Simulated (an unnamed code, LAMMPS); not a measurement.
# Localised basis functions on crystal/amorphous interface of Si with 5 % C on Si sites, (110) (192 atoms)

Wanted: errors and times of a linear-scaling basis for crystal/amorphous interface of Si with 5 % C on Si sites, (110) (192 atoms). A setting counts as converged where the r.m.s. difference of forces stays under 1 % of the r.m.s. force.

Calculated with the unnamed code; Kohn-Sham DFT, PBE, PAW (set soft_2), plane waves.

### 1. Set-up

The cell holds 192 atoms: 182 Si and 10 C. Cell: a = 10.864 Å, b = 15.364 Å, c = 23.197 Å, α = 90.0°, β = 90.0°, γ = 90.0°. It derives from Si (diamond Si) and C. A 2 x 2 x 3 block of diamond Si (a = 5.432 Å), 5 % of Si replaced at random by C with its (110) planes normal to z; the lower 33 % held fixed, the rest melted at 3500 K for 10 ps and cooled to 500 K at 100 K/ps with the Tersoff potential (Tersoff, Phys. Rev. B 39, 5566 (1989)); then all atoms free for 10 ps at 500 K, the cell's length along z at zero stress. Regions: crystal, 64 atoms (62 Si and 2 C); amorphous, 128 atoms (120 Si and 8 C).

What the set-up can't give: The starting topology of bonds comes from the classical model, and needn't be the one that DFT or experiment would give. The host structure and its lattice constant were typed by rule, without a check against the phase diagram. Only the Γ point is sampled, in a cell whose shortest periodic width is 11 Å.

### 2. The classical run that made the cell

A classical potential supplies the starting structure, since it reaches far longer times than DFT.

This step: classical MD, Tersoff potential (Tersoff, Phys. Rev. B 39, 5566 (1989)) (LAMMPS 22 Jul 2025 - Update 4).

Input file in.lmp:

```
# crystal/amorphous interface of Si with 5 % C on Si sites, (110)
units metal
atom_style atomic
boundary p p p
read_data data.lmp
pair_style tersoff
pair_coeff * * SiCGe.tersoff Si(D) C
neigh_modify delay 0 every 1 check yes
thermo_style custom step time temp pe press density
thermo_modify norm yes
timestep 0.001
thermo 100
group xtal id <= 64
group hot subtract all xtal
fix hold xtal setforce 0 0 0
compute th hot temp
thermo_modify temp th
minimize 1e-4 1e-4 200 2000
reset_timestep 0
velocity hot create 3500 347321 mom yes dist gaussian
fix lim hot nve/limit 0.05
fix lan hot langevin 3500 3500 0.1 347322
thermo 500
run 1000 post no
unfix lim
unfix lan
thermo 1666
fix md hot nvt temp 3500 3500 0.1
run 10000 post no
unfix md
thermo 3750
fix md hot nvt temp 3500 500 0.1
run 30000 post no
unfix md
unfix hold
thermo_modify temp thermo_temp
velocity xtal create 500 347324 mom yes dist gaussian
thermo 2500
fix md all npt temp 500 500 0.1 z 0 0 1
run 10000 post no
unfix md
write_dump all custom end.dump id type xs ys zs modify sort id
```

Launch:

```sh
$ lmp -in in.lmp -log none -nocite
```

Numbers of over 12 decimals in the logs are rounded to 6 here.

The log of the run:

```text
LAMMPS (22 Jul 2025 - Update 4)
Reading data file ...
  orthogonal box = (0 0 0) to (10.864 15.36402 23.66062)
  192 atoms
WARNING: Temperature for thermo pressure is not for group all
   Step          Time           Temp          PotEng         Press         Density
         0   0              0             -4.3343898     -155222.42      2.1996885
        10   0.01           0             -4.6014378     -89113.476      2.1996885
Minimization stats:
  Stopping criterion = energy tolerance
  Energy initial, next-to-last, final =
     -4.33438975136886  -4.60121550925251  -4.60143784908128
  Force two-norm initial, final = 52.722373 6.0279875
  Iterations, force evaluations = 10 13
   Step          Time           Temp          PotEng         Press         Density
         0   0              3500          -4.6014378     -73574.058      2.1996885
[... 6 lines left out ...]
      3332   3.332          2984.6305     -4.2330135     -35175.033      2.1996885
      4998   4.998          3395.0366     -4.206209      -44495.554      2.1996885
      6664   6.664          3585.7194     -4.1087073     -25671.918      2.1996885
      8330   8.33           3474.7636     -4.1813753     -22471.431      2.1996885
      9996   9.996          3797.4201     -4.056458      -29807.836      2.1996885
[... 1 line left out ...]
   Step          Time           Temp          PotEng         Press         Density
[... 10 lines left out ...]
   Step          Time           Temp          PotEng         Press         Density
[... 2 lines left out ...]
     45000   45             497.38995     -4.4732202     -13745.523      2.2284939
     47500   47.5           466.34345     -4.4659557     -7519.027       2.24172
     50000   50             544.45834     -4.4697419     -3727.4703      2.2520081
     51000   51             504.81062     -4.474003      -8989.7873      2.2436485
```

The input also reads data.lmp (atoms, bonds and types; not printed here).

### 3. Plane-wave single point

The first run fixes the reference, at a cutoff of 420 eV.

Input file input.yaml:

```yaml
crystal:
  lattice:
    - [10.864, 0.0, 0.0]
    - [0.0, 15.36402, 0.0]
    - [0.0, 0.0, 23.19704]
  atoms:
    - { symbol: Si, position: [0.09431, 0.99882, 0.92636] }
    - { symbol: Si, position: [0.23546, 0.99016, 0.00764] }
    - { symbol: Si, position: [0.3635, 0.36072, 0.99233] }
    - { symbol: Si, position: [0.48894, 0.35934, 0.07915] }
    - { symbol: Si, position: [0.35341, 0.11704, 0.0001] }
    - { symbol: Si, position: [0.46939, 0.11121, 0.08664] }
    - { symbol: Si, position: [0.09107, 0.99908, 0.08537] }
    - { symbol: Si, position: [0.21552, 0.98592, 0.16624] }
    - { symbol: Si, position: [0.09183, 0.23932, 0.08011] }
    - { symbol: Si, position: [0.21678, 0.23744, 0.16525] }
    - { symbol: Si, position: [0.34808, 0.1135, 0.16846] }
    - { symbol: Si, position: [0.46964, 0.11858, 0.91136] }
    - { symbol: Si, position: [0.35442, 0.36074, 0.16111] }
    - { symbol: C, position: [0.47377, 0.37104, 0.92377] }
    - { symbol: Si, position: [0.09944, 0.24412, 0.91944] }
    - { symbol: Si, position: [0.23086, 0.2484, 0.00015] }
    - { symbol: Si, position: [0.09921, 0.48703, 0.93385] }
    - { symbol: Si, position: [0.24026, 0.48628, 0.00235] }
    - { symbol: Si, position: [0.35593, 0.86378, 0.0058] }
    - { symbol: Si, position: [0.4736, 0.86683, 0.09024] }
    - { symbol: Si, position: [0.35059, 0.61293, 0.00887] }
    - { symbol: Si, position: [0.4693, 0.61346, 0.0937] }
    - { symbol: Si, position: [0.10253, 0.48128, 0.08627] }
    - { symbol: Si, position: [0.2335, 0.48698, 0.16935] }
    - { symbol: Si, position: [0.1027, 0.73892, 0.09168] }
    - { symbol: Si, position: [0.22879, 0.73912, 0.18157] }
    - { symbol: Si, position: [0.35309, 0.61481, 0.17763] }
    - { symbol: Si, position: [0.461, 0.61498, 0.92173] }
    - { symbol: Si, position: [0.3475, 0.86848, 0.17222] }
    - { symbol: Si, position: [0.47537, 0.86727, 0.92089] }
    - { symbol: Si, position: [0.08714, 0.74907, 0.93304] }
    - { symbol: Si, position: [0.23806, 0.73288, 0.01227] }
    [... 154 atom lines left out ...]
    - { symbol: Si, position: [0.86035, 0.40104, 0.84707] }
    - { symbol: Si, position: [0.05413, 0.77813, 0.5046] }
    - { symbol: Si, position: [0.72444, 0.74474, 0.84014] }
    - { symbol: Si, position: [0.21354, 0.74048, 0.84755] }
    - { symbol: Si, position: [0.95844, 0.88859, 0.34522] }
    - { symbol: Si, position: [0.435, 0.8773, 0.75129] }
kpoints:
  mp_grid: { grid: [1, 1, 1] }
hamiltonian:
  xc: pbe
scf:
  occupations: { method: gaussian, width: 0.05 }
output:
  forces: true
  stress: true
  populations: true
  dos:
    method: { smearing: { sigma: 0.08 } }
    de: 0.1
    projected:
      site_lists:
        C: [C]
        Si: [Si]
        crystal: [0, 1, 2, 3, 4, 5, 6, 7, 8, 9, 10, 11, 12, 13, 14, 15, 16, 17, 18, 19, 20, 21, 22, 23, 24, 25, 26, 27, 28, 29, 30, 31, 32, 33, 34, 35, 36, 37, 38, 39, 40, 41, 42, 43, 44, 45, 46, 47, 48, 49, 50, 51, 52, 53, 54, 55, 56, 57, 58, 59, 60, 61, 62, 63]
  eigenvalues: true
  write_density: true
  write_potential: true
  volumetric_format: npy
```

Launch:

```sh
$ dft run input.yaml --threads 4 --pin off --max-ram 15872MiB --backend cpu --events-out ev --progress --plain --runs-dir out
```

The log of the run:

```text
Engine: dft, x86_64-unknown-linux-gnu
Pseudopotentials: kind: paw
Pseudopotential: Si, paw, valence charge 4, recommended cutoff 420 eV (normal), Si.paw
Pseudopotential: C, paw, valence charge 4, recommended cutoff 420 eV (normal), C.paw
[... 5 lines on functional and potentials left out ...]
Crystal: 192 atoms, lattice volume = 3871.927 Å³
Basis set: ecut = 420 eV, 75679 PW (Γ), exchange–correlation on 150×216×320 points (8 copies of the dense FFT grid, shifted against one another)
Bands: 576, of which v1, the nominal top of the filled ones, is band 384 counted from 1 (383 counted from 0)
Symmetry: 1 space group operations
Space group: P1 (ITA 1), of the structure as read, at distance tolerance 1.6e-4 Å
k-points: 1
[... 5 lines on functional and potentials left out ...]
Initial density: superposition of atomic densities (neutral atoms: chi_scale 0, normalization atom), corrected by the library's trained network
Initial wavefunctions: pseudopotential atomic-orbital guess
Functional: x = pbe(κ = 0.804, μ = 0.219515), c = pbe(β = 0.066725)
SCF iter   1: F=—  HF=-118165.714187 eV  |F-HF|=—  |Δ(HF+E_count)|=         —  Δρ=4.24e-3  dr2=2.68e0  ethr=1.77e-3  ⟨swp⟩=6.0  Hψ=2676  notcnv=0  defer=100
preconditioner: auto → Kerker (q_TF=auto, 2.084 Å⁻¹)  [metal: Δε(μ)=0.029 eV  Ē_g=7.712 eV  σ=0.050 eV  W_gap=0.32  n_scr=598 (ndim 8)  ℏωp=16.5 eV  f_vac=0.007  D(μ)=58.79/eV (n_scr^D=288)]
SCF iter   2: F=—  HF=-118165.545850 eV  |F-HF|=—  |Δ(HF+E_count)|=   1.68e-1  Δρ=2.24e-3  dr2=1.06e0  ethr=3.49e-4  ⟨swp⟩=1.0  Hψ=663  notcnv=0  defer=120
SCF iter   3: F=—  HF=-118165.449545 eV  |F-HF|=—  |Δ(HF+E_count)|=   9.63e-2  Δρ=5.20e-4  dr2=1.67e-1  ethr=1.38e-4  ⟨swp⟩=3.0  Hψ=634  notcnv=0  defer=120
SCF iter   4: F=—  HF=-118165.445032 eV  |F-HF|=—  |Δ(HF+E_count)|=   4.51e-3  Δρ=2.43e-4  dr2=5.21e-2  ethr=2.17e-5  ⟨swp⟩=1.0  Hψ=396  notcnv=0  defer=120
SCF iter   5: F=—  HF=-118165.443958 eV  |F-HF|=—  |Δ(HF+E_count)|=   1.07e-3  Δρ=1.17e-4  dr2=1.65e-2  ethr=6.79e-6  ⟨swp⟩=2.0  Hψ=405  notcnv=0  defer=120
SCF iter   6: F=—  HF=-118165.443831 eV  |F-HF|=—  |Δ(HF+E_count)|=   1.27e-4  Δρ=8.00e-5  dr2=3.37e-3  ethr=2.15e-6  ⟨swp⟩=2.0  Hψ=405  notcnv=0  defer=120
SCF iter   7: F=—  HF=-118165.443829 eV  |F-HF|=—  |Δ(HF+E_count)|=   1.89e-6  Δρ=4.09e-5  dr2=6.59e-4  ethr=4.38e-7  ⟨swp⟩=2.0  Hψ=405  notcnv=0  defer=120
SCF iter   8: F=—  HF=-118165.443739 eV  |F-HF|=—  |Δ(HF+E_count)|=   8.94e-5  Δρ=1.64e-5  dr2=1.11e-4  ethr=8.59e-8  ⟨swp⟩=2.0  Hψ=778  notcnv=0  defer=120
SCF iter   9: F=—  HF=-118165.443744 eV  |F-HF|=—  |Δ(HF+E_count)|=   5.19e-6  Δρ=6.27e-6  dr2=1.57e-5  ethr=1.44e-8  ⟨swp⟩=2.0  Hψ=780  notcnv=0  defer=120
SCF iter  10: F=—  HF=-118165.443656 eV  |F-HF|=—  |Δ(HF+E_count)|=   8.90e-5  Δρ=3.33e-6  dr2=2.56e-6  ethr=2.04e-9  ⟨swp⟩=2.0  Hψ=961  notcnv=0  defer=180
SCF iter  11: F=—  HF=-118165.443656 eV  |F-HF|=—  |Δ(HF+E_count)|=   2.50e-7  Δρ=1.55e-6  dr2=5.86e-7  ethr=3.33e-10  ⟨swp⟩=3.0  Hψ=831  notcnv=0  defer=180
SCF iter  12: F=—  HF=-118165.443656 eV  |F-HF|=—  |Δ(HF+E_count)|=   5.35e-8  Δρ=7.53e-7  dr2=1.18e-7  ethr=7.63e-11  ⟨swp⟩=2.0  Hψ=405  notcnv=0  defer=180
SCF iter  13: F=-118165.443656 eV  HF=-118165.443656 eV  |F-HF|=9.88e-9  |Δ(HF+E_count)|=   1.65e-8  Δρ=3.43e-7  dr2=2.41e-8  ethr=1.30e-11  ⟨swp⟩=24.0  Hψ=5050  notcnv=0
SCF 1 converged in 13 iterations: F = -118165.443656 eV  dr2 = 2.41e-8
  greatest PAW one-centre occupation: 0.673 electrons in one spin orbital (limit 2), on the C atom at site 91 (counted from 0), in its partial waves of l = 0
SCF converged after 13 iterations
Free energy (F): -118165.443656 eV
Harris-Foulkes:  -118165.443656 eV  (|F-HF|=9.88e-9)
Internal energy: -118165.346248 eV  (E = F + TS)
E sigma→0 (E₀):  -118165.394952 eV
Entropy (-TS):   -0.097408 eV (-0.507 meV/atom)
Fermi energy:    5.992095 eV
--- Per-component energies (eV) ---
  E_band       = 584.913646
  E_kinetic    = 8157.737522
  E_local      = -8875.522669  (includes V_loc(G=0)·N_el)
  E_nonlocal   = 4967.092587
  E_hartree    = 2938.727682
  E_xc         = -10485.741528
  E_vxc        = -9049.539696  (∫ρ·V_xc dr)
  E_paw        = -94292.605948  (= ΣΔE_a)
  E_vpaw       = -492.309249  (= ΣTr[D̂ρ^β])
  E_aug_tail   = 0.001213  (compensation charges beyond the density's cutoff)
  E_ewald      = -20575.035107
  E_smearing   = -0.097408  (= −TS)
  E_closure    = 0.000000  (closes the sum)
  Σ components = -118165.443656   (vs F -118165.443656, Δ=0.00e0)
--- Forces (eV/Å), atoms counted from 1 ---
  atom   1  Si     1.67366853    -0.52888463    -0.13226584
  atom   2  Si    -1.11225592     0.31145342    -0.65990164
  atom   3  Si     1.62642095     1.38345114     0.40256131
  atom   4  Si    -0.60833080     0.19055641     0.31675353
  atom   5  Si    -0.03035698     0.27028584    -0.16124572
  atom   6  Si     0.58822344     0.58101166    -0.34285830
  atom   7  Si     0.41562247     0.36218062    -0.13234549
  atom   8  Si     0.46347585     1.62336198     0.62690930
  atom   9  Si     0.68902266    -0.03752232     0.18247750
  atom  10  Si    -0.01552587     0.28138143    -0.01384573
  atom  11  Si    -0.49854121    -0.38903448     0.34623784
  atom  12  Si    -0.35991682     0.35256573    -0.09531002
  atom  13  Si    -0.16450397    -0.29409238    -0.79282492
  atom  14  C     -0.54540653    -0.52611155    -0.15276955
[...]
atom 191  Si    -1.19249130    -0.35800462     0.51276718
  atom 192  Si    -0.57637240    -0.57036773    -0.72045539
  max |Σ_I F_I| component: 1.58e-5 eV/Å
--- Stress (GPa, compression-positive) ---
       -0.869834      -0.376136      -0.099866
       -0.376136      -0.513827      -0.261514
       -0.099866      -0.261515       0.561829
  P = ⅓ Tr σ = -0.2739 GPa (-2.739 kbar)
--- Band table (eV) ---
  k-point 0: bands = ["-7.5901", "-7.4594", "-7.3077", "-7.1820", [... 560 levels ...], "10.0072", "10.0340", "10.0446", "10.0590", "10.0663", "10.0752", "10.1016", "10.1177", "10.1317", "10.1486", "10.1657", "10.1818"]
--- Löwdin populations: 192 sites ---
  site symbol       q [e]
     0     Si      3.9553
     1     Si      3.9546
     2     Si      3.7093
[...]
191     Si      3.9673
  spilling = 0.011411 (of n_electrons = 768.000000)
```

The job ended after 52 s (4 threads of Intel Xeon 6975P-C (Granite Rapids), shared host; peak memory 5.4 GiB; 3.3 min of CPU time).

Read from the output:

| Property | Result |
| --- | --- |
| free energy | -118165.4437 eV |
| free energy per atom | -615.4450 eV/atom |
| SCF cycles | 13 |
| pressure | -0.2739 GPa |
| r.m.s. force component | 0.6757 eV/Å |
| longest force | 2.77 eV/Å |
| Fermi energy | 5.992 eV |
| levels partly filled by over 2 per cent | 5 |
| spilling of the projection | 0.01141 |

The r.m.s. force component of 0.68 eV/Å sets the scale for the differences below.

### 4. Support functions medium

The cell is solved in localised support functions.

This step: Kohn-Sham DFT, PBE, PAW (set soft_2), localised support functions (medium) (unnamed code).

input.yaml, the sections that differ from step 3:

```yaml
scf:
  occupations: { method: gaussian, width: 0.05 }
  eigensolver: { kind: { support_functions: { accuracy: medium } } }
  mixing: { beta: 0.2 }
  max_iter: 150
output:
  forces: true
  eigenvalues: true
# crystal, kpoints, hamiltonian: as in step 3
```

The log of the run:

```text
Warning: scf.eigensolver.kind.support_functions: disabling space-group detection — the functions' gradient is summed over unrotated k-points, so no spatial operation reduces the k-mesh or symmetrises the density; time reversal is kept, so that k and −k are solved as one point where they differ and the mesh holds both, and exact exchange and, on two spinor components, a DFT+U term hold to it where the run has them: [...]
settings of this run that can trade accuracy for cost: scf.eigensolver.kind.support_functions [...]
[...]
Crystal: 192 atoms, lattice volume = 3871.927 Å³
Basis set: ecut = 420 eV, 75679 PW (Γ), exchange–correlation on 150×216×320 points (8 copies of the dense FFT grid, shifted against one another)
Bands: 461, of which v1, the nominal top of the filled ones, is band 384 counted from 1 (383 counted from 0)
Symmetry: 1 space group operations
k-points: 1
[...]
SCF iter   1: F=—  HF=-118138.969248 eV  |F-HF|=—  |Δ(HF+E_count)|=         —  Δρ=4.47e-2  dr2=1.38e2  ethr=1.00e-1
[...]
SCF iter  20: F=—  HF=-118165.480690 eV  |F-HF|=—  |Δ(HF+E_count)|=   1.14e-3  Δρ=8.02e-6  dr2=5.42e-6  ethr=2.39e-9  κ⁻¹=1.4e-4(r=7)
SCF iter  21: F=-118165.480692 eV  HF=-118165.480691 eV  |F-HF|=1.27e-6  |Δ(HF+E_count)|=   8.13e-7  Δρ=6.87e-6  dr2=3.35e-6  ethr=7.06e-10
SCF 1 converged in 21 iterations: F = -118165.522124 eV  dr2 = 3.35e-6
[...]
SCF converged after 21 iterations
Stability not checked: this state was not tested for a lower state beside it, because the mixer in use, unlike msr1, does not test its closes by its own steps (another_mixer; see scf.mixing.algorithm and scf.lower_state_search)
Free energy (F): -118165.522124 eV
[...]
Internal energy: -118165.425114 eV  (E = F + TS)
E sigma→0 (E₀):  -118165.473619 eV
Entropy (-TS):   -0.097010 eV (-0.505 meV/atom)
Fermi energy:    5.992450 eV
[...]
Σ components = -118165.522124   (vs F -118165.522124, Δ=0.00e0)
--- Forces (eV/Å), atoms counted from 1 ---
  atom   1  Si     1.67349772    -0.52890681    -0.13205674
  atom   2  Si    -1.11271603     0.31168177    -0.66003423
  atom   3  Si     1.62674083     1.38353595     0.40234871
  atom   4  Si    -0.60848244     0.19024516     0.31698726
[...]
atom 192  Si    -0.57613284    -0.57068728    -0.72062273
  max |Σ_I F_I| component: 5.14e-3 eV/Å
--- Band table (eV) ---
[...]
```

Run time: 2.5 min. Hardware: 4 threads; peak memory 5.5 GiB.

The program notes that the band table was not solved further than the SCF left it and it switched symmetry off.

Keys that differ from the reference: support_functions.accuracy = "medium", scf.max_iter = 150 and scf.mixing.beta = 0.2.

Forces differ from the reference by 0.29 meV/Å r.m.s., 0.043 % of their size, well within a tolerance of 1 %; the energy by -0.41 meV/atom. It took 2.5 min and 21 cycles; the reference's time can't be set against it, since the two runs asked for unlike analyses. The two runs also began from different starting densities, which bears on cycles and time.

### 5. Support functions low

With localised support functions most steps grow linearly with size, though the diagonalisation grows faster unless the density matrix is cut; this run measures error and cost at this size.

This step: Kohn-Sham DFT, PBE, PAW (set soft_2), localised support functions (low) (unnamed code).

input.yaml, the sections that differ from step 4:

```yaml
scf:
  occupations: { method: gaussian, width: 0.05 }
  eigensolver: { kind: { support_functions: { accuracy: low } } }
  mixing: { beta: 0.2 }
  max_iter: 150
# crystal, kpoints, hamiltonian, output: as in step 4
```

The log of the run:

```text
[...]
Crystal: 192 atoms, lattice volume = 3871.927 Å³
Basis set: ecut = 420 eV, 75679 PW (Γ), exchange–correlation on 150×216×320 points (8 copies of the dense FFT grid, shifted against one another)
Bands: 461, of which v1, the nominal top of the filled ones, is band 384 counted from 1 (383 counted from 0)
Symmetry: 1 space group operations
k-points: 1
[...]
SCF iter   1: F=—  HF=-118138.969248 eV  |F-HF|=—  |Δ(HF+E_count)|=         —  Δρ=4.47e-2  dr2=1.38e2  ethr=1.00e-1
[...]
SCF iter  18: F=—  HF=-118165.478291 eV  |F-HF|=—  |Δ(HF+E_count)|=   1.40e-3  Δρ=2.18e-5  dr2=4.33e-5  ethr=1.02e-8  κ⁻¹=1.9e-5(r=7)
SCF iter  19: F=-118165.479553 eV  HF=-118165.479553 eV  |F-HF|=6.85e-7  |Δ(HF+E_count)|=   1.26e-3  Δρ=1.33e-5  dr2=1.84e-5  ethr=5.64e-9
SCF 1 converged in 19 iterations: F = -118165.522099 eV  dr2 = 1.84e-5
[...]
SCF converged after 19 iterations
[...]
Free energy (F): -118165.522099 eV
[...]
Internal energy: -118165.425090 eV  (E = F + TS)
E sigma→0 (E₀):  -118165.473595 eV
Entropy (-TS):   -0.097009 eV (-0.505 meV/atom)
Fermi energy:    5.992352 eV
[...]
Σ components = -118165.522099   (vs F -118165.522099, Δ=0.00e0)
--- Forces (eV/Å), atoms counted from 1 ---
  atom   1  Si     1.67352425    -0.52889889    -0.13204607
  atom   2  Si    -1.11275580     0.31169129    -0.65999839
  atom   3  Si     1.62673810     1.38354266     0.40226252
  atom   4  Si    -0.60843043     0.19041418     0.31680158
[...]
atom 192  Si    -0.57615952    -0.57075342    -0.72059272
  max |Σ_I F_I| component: 5.35e-3 eV/Å
--- Band table (eV) ---
[...]
```

Elapsed: 2.3 min, on 4 threads; peak memory 5.5 GiB; 9 min of CPU time.

Keys that differ from the reference: support_functions.accuracy = "low", scf.max_iter = 150 and scf.mixing.beta = 0.2.

Forces differ from the reference by 0.32 meV/Å r.m.s., 0.047 % of their size, well within a tolerance of 1 %; the energy by -0.41 meV/atom. It took 2.3 min and 19 cycles; the reference's time can't be set against it, since the two runs asked for unlike analyses. The two runs also began from different starting densities, which bears on cycles and time.

(Part 1 of 3 ends here.)

[Logs are printed without paths, hosts, clocks, repeated set-up lines and the standing remarks that a program may print on its own settings, such as how far it seeks lower states.]

[Hosts, paths, dates, database ids (printed as entryN), source tags and the programs' standing remarks are cut or masked in the printed files.]
